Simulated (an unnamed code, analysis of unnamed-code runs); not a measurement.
# Cs_Sc in ScOF (P2_1/c), charge −2, part 2 of 2

How does the lattice of ScOF (P2_1/c) respond to Cs_Sc at charge −2, and which states lie at the filling edge? The model is a cell of 48 host atoms with 1 Sc taken out and 1 Cs put in.

unnamed code; plane-wave PAW DFT, PBEsol; relaxation and single points of a defect supercell at fixed charge in a uniform background.

So far: Starting point; Relaxing the atoms, PBEsol.

### Step 3. Single point on the relaxed structure

Level of this step: plane-wave PAW DFT, PBEsol; single point of a charged defect supercell on the structure relaxed with PBEsol (unnamed code).

This run also reports how far each state near the gap is spread.

Input file qm2.point/input.yaml:

```yaml
crystal:
  checkpoint: "../qm2.relax_smeared.run"
  host: checkpoint
total_charge: -2
basis:
  ecutwfc: 420
  xc_grid: 2
hamiltonian:
  xc: pbesol
kpoints:
  mp_grid: { grid: [1, 1, 1] }
scf:
  occupations: { method: fermi_dirac, width: 0.01 }
  max_iter: 60
output:
  forces: true
  eigenvalues: true
  charged_corrections:
    epsilon: [[3.33, 0.0, -0.09], [0.0, 4.06, 0.0], [-0.09, 0.0, 3.96]]
    static_epsilon: [[9.23, 0.0, -0.78], [0.0, 15.47, 0.0], [-0.78, 0.0, 14.34]]
    defect_position: [0.619877, 0.51003, 0.417661]
  eigenstates: { localisation: true }
  populations: true
  band_densities: [{ bands: [v1, v1] }, { bands: [c1, c1] }]
  write_density: true
  write_potential: true
  volumetric_format: npy
  elf: true
checkpoint:
  read: "../qm2.relax_smeared.run"
  write: "../qm2.point.run"
  compress: false
  write_wavefunctions: false
  write_every: 100000
```

The run is started by

```
$ dft run input.yaml --threads 4 --pin off --max-ram 7536MiB --backend cpu --events-out ev --progress --plain --runs-dir out
```

Numbers of over 12 decimals in the logs are rounded to 6 here.

The log of the run:

```text
[...]
crystal.checkpoint: the structure is that of <dir>, a `relax` run, at its step 11: its result, under pbesol at a charge of -2 e; 48 atoms read, 0 with a starting moment; crystal.structure_sha256 for this input is
[...]
Crystal: 48 atoms, lattice volume = 542.398 Å³
Basis set: ecut = 420 eV, 10587 PW (Γ), exchange–correlation on 128×120×128 points (8 copies of the dense FFT grid, shifted against one another)
Bands: 240, of which v1, the nominal top of the filled ones, is band 192 counted from 1 (191 counted from 0)
Symmetry: 1 space group operations
[...]
k-points: 1
[...]
Stability of the state it starts from, as read at its close in the unpolarized treatment: not read negative (Ritz values of 1 − χ₀K, real part plus size of imaginary part, from 1.2 to 1.7, by its mixing steps under no symmetry)
[...]
SCF iter   1: F=—  HF=-59106.650277 eV  |F-HF|=—  |Δ(HF+E_count)|=         —  Δρ=2.41e-6  dr2=2.79e-8  ethr=2.29e-11  ⟨swp⟩=7.0  Hψ=622  notcnv=0
[...]
SCF iter   2: F=-59106.650277 eV  HF=-59106.650277 eV  |F-HF|=3.20e-10  |Δ(HF+E_count)|=   1.72e-9  Δρ=1.03e-6  dr2=6.27e-9  ethr=7.27e-12  ⟨swp⟩=9.0  Hψ=1213  notcnv=0
SCF 1 converged in 2 iterations: F = -59106.650277 eV  dr2 = 6.27e-9
[...]
SCF converged after 2 iterations
Free energy (F): -59106.650277 eV
[...]
Internal energy: -59106.650277 eV  (E = F + TS)
E sigma→0 (E₀):  -59106.650277 eV
Fermi energy:    10.153709 eV
[...]
--- Forces (eV/Å), atoms counted from 1 ---
  atom   1  Sc     0.00278370    -0.00616884    -0.00486466
  atom   2  Sc    -0.00380724    -0.00121872     0.00079758
  [... 9 atoms left out ...]
  atom  12  Cs    -0.00318732    -0.00218199     0.00064060
  [... 3 atoms left out ...]
  atom  16  Sc     0.00081065     0.00468446     0.00056576
  [... 3 atoms left out ...]
  atom  20  O      0.00123056     0.00055686    -0.00363891
  atom  21  O     -0.00006015     0.00283188     0.00029656
  [... 6 atoms left out ...]
  atom  28  O     -0.00095823     0.00233707    -0.00047534
  [... 3 atoms left out ...]
  atom  32  O      0.00008467     0.00305786     0.00433060
  atom  33  F     -0.00053023     0.00221746     0.00166842
  [... 5 atoms left out ...]
  atom  39  F      0.00328635    -0.00365426    -0.00095969
  [... 3 atoms left out ...]
  atom  43  F      0.00035523     0.00023424    -0.00003188
  [... 5 atoms left out ...]
  max |Σ_I F_I| component: 4.85e-5 eV/Å
[...]
F Makov-Payne    = n/a  (the rows are of the electrons' constant alone; dft place-levels tells what screens the charge)
[...]
--- Band table (eV) ---
[...]
--- Löwdin populations: 48 sites ---
  site symbol       q [e]
     0     Sc      9.8492
     1     Sc      9.8847
  [... 9 atoms left out ...]
    11     Cs      8.0399
  [... 3 atoms left out ...]
    15     Sc      9.8510
  [... 3 atoms left out ...]
    19      O      6.7064
    20      O      6.6930
  [... 6 atoms left out ...]
    27      O      6.7115
  [... 3 atoms left out ...]
    31      O      6.6917
    32      F      7.5404
  [... 5 atoms left out ...]
    38      F      7.5010
  [... 3 atoms left out ...]
    42      F      7.5165
  [... 5 atoms left out ...]
  spilling = 0.003170 (of n_electrons = 384.000000)
--- Band densities, each state counted as filled ---
  window                                       electrons  max residual (eV)  cut levels
  bands: [v1, v1]                               2.000000             2.6e-9           0
  bands: [c1, c1]                               2.000000             2.4e-5           0
```

It took 3.6 s on 4 threads of Arm Neoverse V1, shared host; peak memory 0.74 GiB; 12 s of CPU time.

From eigenstates.tsv, first k-point; energies on the run's zero. The participation number counts the atoms that a state is spread over, of 48; bands count from 0.

| spin | band | energy (eV) | occupation | participation | largest share on | share |
| --- | --- | --- | --- | --- | --- | --- |
| both | 186 | 7.497 | 2.00 | 13.6 | O19 | 0.13 |
| both | 187 | 7.524 | 2.00 | 15.0 | O17 | 0.15 |
| both | 188 | 7.663 | 2.00 | 17.9 | O23 | 0.08 |
| both | 189 | 7.794 | 2.00 | 13.3 | O21 | 0.17 |
| both | 190 | 7.930 | 2.00 | 6.9 | O20 | 0.31 |
| both | 191 | 7.973 | 2.00 | 9.6 | O32 | 0.23 |
| both | 192 | 12.334 | 0.00 | 15.7 | Sc2 | 0.13 |
| both | 193 | 12.371 | 0.00 | 15.6 | Sc2 | 0.14 |
| both | 194 | 12.506 | 0.00 | 19.8 | Sc13 | 0.13 |
| both | 195 | 12.631 | 0.00 | 17.9 | Sc13 | 0.13 |
| both | 196 | 12.666 | 0.00 | 16.6 | Sc2 | 0.13 |

Under PBEsol at the zone centre alone, the highest filled state is spread over 10 of 48 atoms, and the lowest empty one, 4.36 eV above it, is spread over 16 of 48 atoms.

Löwdin populations of the atoms near the centre, and their excess over far atoms of the same element, which can also hold differences between inequivalent host sites (the log counts sites from 0):

| atom | distance from the centre (Å) | electrons | excess |
| --- | --- | --- | --- |
| Cs12 | 0.90 | 8.040 | - |
| O32 | 2.18 | 6.692 | 0.008 |
| O21 | 2.22 | 6.693 | 0.009 |
| O28 | 2.38 | 6.711 | 0.027 |
| O20 | 2.38 | 6.706 | 0.022 |
| F43 | 2.62 | 7.517 | 0.029 |
| F39 | 2.69 | 7.501 | 0.013 |
| F33 | 3.07 | 7.540 | 0.053 |

Smooth density of the highest filled band in the ac plane at fractional y = 0.510, through the centre, with atoms of Sc and Cs and O and F within 0.45 Å of it.

Ten steps, logarithmic in the rise over the least value, from '_' (0.00 Å⁻³) to '@' (0.72 Å⁻³), each cell a mean:
```
________::::..______________________________________..
::....::--::__________________________________....----
::....::..________________________________..--++==++==
..__....__________________________________::++##++::::
________________________________..::::..__::==++::____
______________________________..--==++--....::..______
______________________________--**%%##==..____________
____________________________..==%%@@**::______________
____________________....______--##%%++::______________
____________________....__..--**%%%%==::____________..
__________________________..--++++==::..__________....
______________________..____..::::::____________..____
____________________..----..____..____________________
________________..__==**++::__________________________
______________::==++##%%++::____....__________________
____________..==##%%++==::____..::..__________________
____________..==****::______..::--::..________________
________..____::--::________..::--::..________________
______::==--..________________......__________________
____..++##==..________________________________________
..::++**++::__________________________________________
::++##**..__________________________________________..
::====--..____________________________________________
__..::..______________________________________________
```
Columns run along a (9.5 Å), rows up along c (9.5 Å). Atoms in or near the plane, at fractional coordinates: Sc at (0.39, 0.58), Sc at (0.88, 0.08), Sc at (0.12, 0.92), Cs at (0.62, 0.32), O at (0.36, 0.35), O at (0.87, 0.85), O at (0.13, 0.15), O at (0.64, 0.66), F at (0.34, 0.93), F at (0.90, 0.51), F at (0.20, 0.57), F at (0.66, 0.07).

Smooth density of the lowest empty band in the ac plane at fractional y = 0.510, through the centre, with atoms of Sc and Cs and O and F within 0.45 Å of it.

Values in Å⁻³, 13 rows by 16 columns, each cell a mean:
```
0.00 0.01 0.03 0.01 0.00 0.00 0.00 0.00 0.00 0.00 0.00 0.01 0.02 0.01 0.00 0.00
0.01 0.02 0.01 0.00 0.00 0.00 0.00 0.00 0.00 0.00 0.00 0.00 0.00 0.00 0.00 0.00
0.01 0.01 0.00 0.00 0.00 0.00 0.00 0.00 0.00 0.00 0.00 0.00 0.00 0.00 0.00 0.00
0.00 0.00 0.00 0.00 0.00 0.00 0.00 0.00 0.00 0.00 0.00 0.00 0.00 0.00 0.00 0.00
0.00 0.00 0.00 0.00 0.00 0.00 0.00 0.00 0.00 0.00 0.01 0.00 0.00 0.00 0.00 0.00
0.00 0.00 0.00 0.00 0.00 0.00 0.00 0.00 0.00 0.00 0.00 0.00 0.00 0.00 0.00 0.00
0.00 0.00 0.00 0.00 0.00 0.00 0.00 0.00 0.00 0.00 0.00 0.00 0.00 0.00 0.00 0.00
0.00 0.00 0.00 0.00 0.00 0.00 0.00 0.00 0.00 0.00 0.00 0.00 0.00 0.00 0.00 0.00
0.00 0.00 0.00 0.00 0.00 0.01 0.00 0.00 0.00 0.00 0.00 0.00 0.00 0.00 0.00 0.00
0.00 0.00 0.00 0.00 0.00 0.00 0.00 0.00 0.00 0.00 0.00 0.00 0.00 0.00 0.00 0.00
0.02 0.00 0.01 0.00 0.00 0.00 0.00 0.00 0.00 0.00 0.00 0.00 0.01 0.02 0.02 0.06
0.00 0.00 0.00 0.00 0.00 0.00 0.00 0.00 0.00 0.00 0.00 0.00 0.01 0.04 0.11 0.07
0.00 0.00 0.00 0.01 0.00 0.00 0.00 0.00 0.00 0.00 0.00 0.00 0.02 0.08 0.08 0.05
```
Columns run along a (9.5 Å), rows up along c (9.5 Å). Atoms in or near the plane, at fractional coordinates: Sc at (0.39, 0.58), Sc at (0.88, 0.08), Sc at (0.12, 0.92), Cs at (0.62, 0.32), O at (0.36, 0.35), O at (0.87, 0.85), O at (0.13, 0.15), O at (0.64, 0.66), F at (0.34, 0.93), F at (0.90, 0.51), F at (0.20, 0.57), F at (0.66, 0.07).

ELF in the ac plane at fractional y = 0.510, through the centre, with atoms of Sc and Cs and O and F within 0.45 Å of it. It is the smooth field of the valence electrons, not physical close to the nuclei.

Values, 13 rows by 16 columns, each cell a mean:
```
0.20 0.53 0.50 0.53 0.41 0.76 0.77 0.37 0.17 0.58 0.49 0.13 0.06 0.31 0.57 0.62
0.34 0.61 0.59 0.21 0.50 0.69 0.43 0.06 0.02 0.04 0.03 0.04 0.35 0.77 0.68 0.71
0.08 0.22 0.10 0.02 0.10 0.09 0.03 0.03 0.03 0.08 0.29 0.20 0.28 0.73 0.72 0.32
0.04 0.02 0.02 0.02 0.02 0.02 0.09 0.12 0.09 0.58 0.76 0.66 0.17 0.20 0.13 0.04
0.25 0.04 0.26 0.48 0.22 0.30 0.60 0.63 0.34 0.74 0.62 0.72 0.18 0.03 0.21 0.38
0.46 0.28 0.77 0.78 0.28 0.66 0.38 0.51 0.36 0.73 0.57 0.22 0.04 0.27 0.75 0.79
0.15 0.58 0.79 0.58 0.10 0.36 0.44 0.27 0.09 0.15 0.39 0.59 0.29 0.36 0.77 0.66
0.04 0.22 0.27 0.09 0.35 0.68 0.74 0.70 0.17 0.69 0.77 0.82 0.68 0.13 0.23 0.10
0.03 0.02 0.03 0.13 0.65 0.71 0.73 0.41 0.46 0.81 0.45 0.79 0.65 0.06 0.09 0.07
0.04 0.18 0.41 0.24 0.29 0.59 0.41 0.08 0.57 0.85 0.82 0.62 0.15 0.09 0.17 0.07
0.19 0.72 0.73 0.68 0.16 0.07 0.03 0.03 0.16 0.27 0.23 0.21 0.06 0.12 0.40 0.37
0.46 0.72 0.69 0.54 0.10 0.05 0.14 0.09 0.06 0.47 0.73 0.73 0.19 0.61 0.41 0.59
0.29 0.46 0.41 0.20 0.09 0.54 0.73 0.42 0.21 0.77 0.73 0.61 0.16 0.66 0.53 0.22
```
Columns run along a (9.5 Å), rows up along c (9.5 Å). Atoms in or near the plane, at fractional coordinates: Sc at (0.39, 0.58), Sc at (0.88, 0.08), Sc at (0.12, 0.92), Cs at (0.62, 0.32), O at (0.36, 0.35), O at (0.87, 0.85), O at (0.13, 0.15), O at (0.64, 0.66), F at (0.34, 0.93), F at (0.90, 0.51), F at (0.20, 0.57), F at (0.66, 0.07).

### Step 4. What came out

```
charge                                                                 : −2
total moment                                                           : none, the run has no spin polarisation
energy gained in the first finished relaxation of this state as set up : 10.86 eV, from the randomly displaced start
largest displacement from the ideal sites                              : 1.38 Å
neighbours of Cs12                                                     : F 2.48, O 2.54, F 2.58, F 2.69, O 2.75, O 2.81 Å
move of Cs12 off its site                                              : 0.89 Å
highest filled state at the first k-point                              : spread over 10 of 48 atoms
lowest empty state at the first k-point                                : 4.36 eV above it, spread over 16 of 48 atoms
```

At charge −2 the cell relaxes by 10.86 eV from its start (a figure that depends in part on that start) in its first finished relaxation; after the last one (PBEsol) atoms stand up to 1.38 Å from the ideal sites; at the first k-point the highest filled state is spread over 10 of 48 atoms and the lowest empty one lies 4.36 eV above it. The energy fell by 10.864 eV from the randomly displaced start; against the sites as typed, F33 ends farthest off, by 1.38 Å, once the mean shift is taken out. Cs12 ends 0.90 Å from where it was put, so the defect's name tells the start alone. What this leaves open: sampling at the zone centre alone can move energies of charged and open-shell states by tenths of an eV or more in cells of this size; the images are only 8.4 Å apart; PBEsol makes the gap too small and tends to spread out bound carriers; spin–orbit coupling, which can matter with heavy atoms, is left out.

[Logs are printed without paths, hosts, clocks, repeated set-up lines and the standing remarks that a program may print on its own settings, such as how far it seeks lower states.]

[Hosts, paths, dates, database ids (printed as entryN), source tags and the programs' standing remarks are cut or masked in the printed files.]

[A defect's name tells the site on which it was built; relaxed atoms can leave that site.]

[For some hosts the program warned that the k-mesh of the response run may be too coarse for force constants and the static dielectric constant; such warnings are not shown here.]
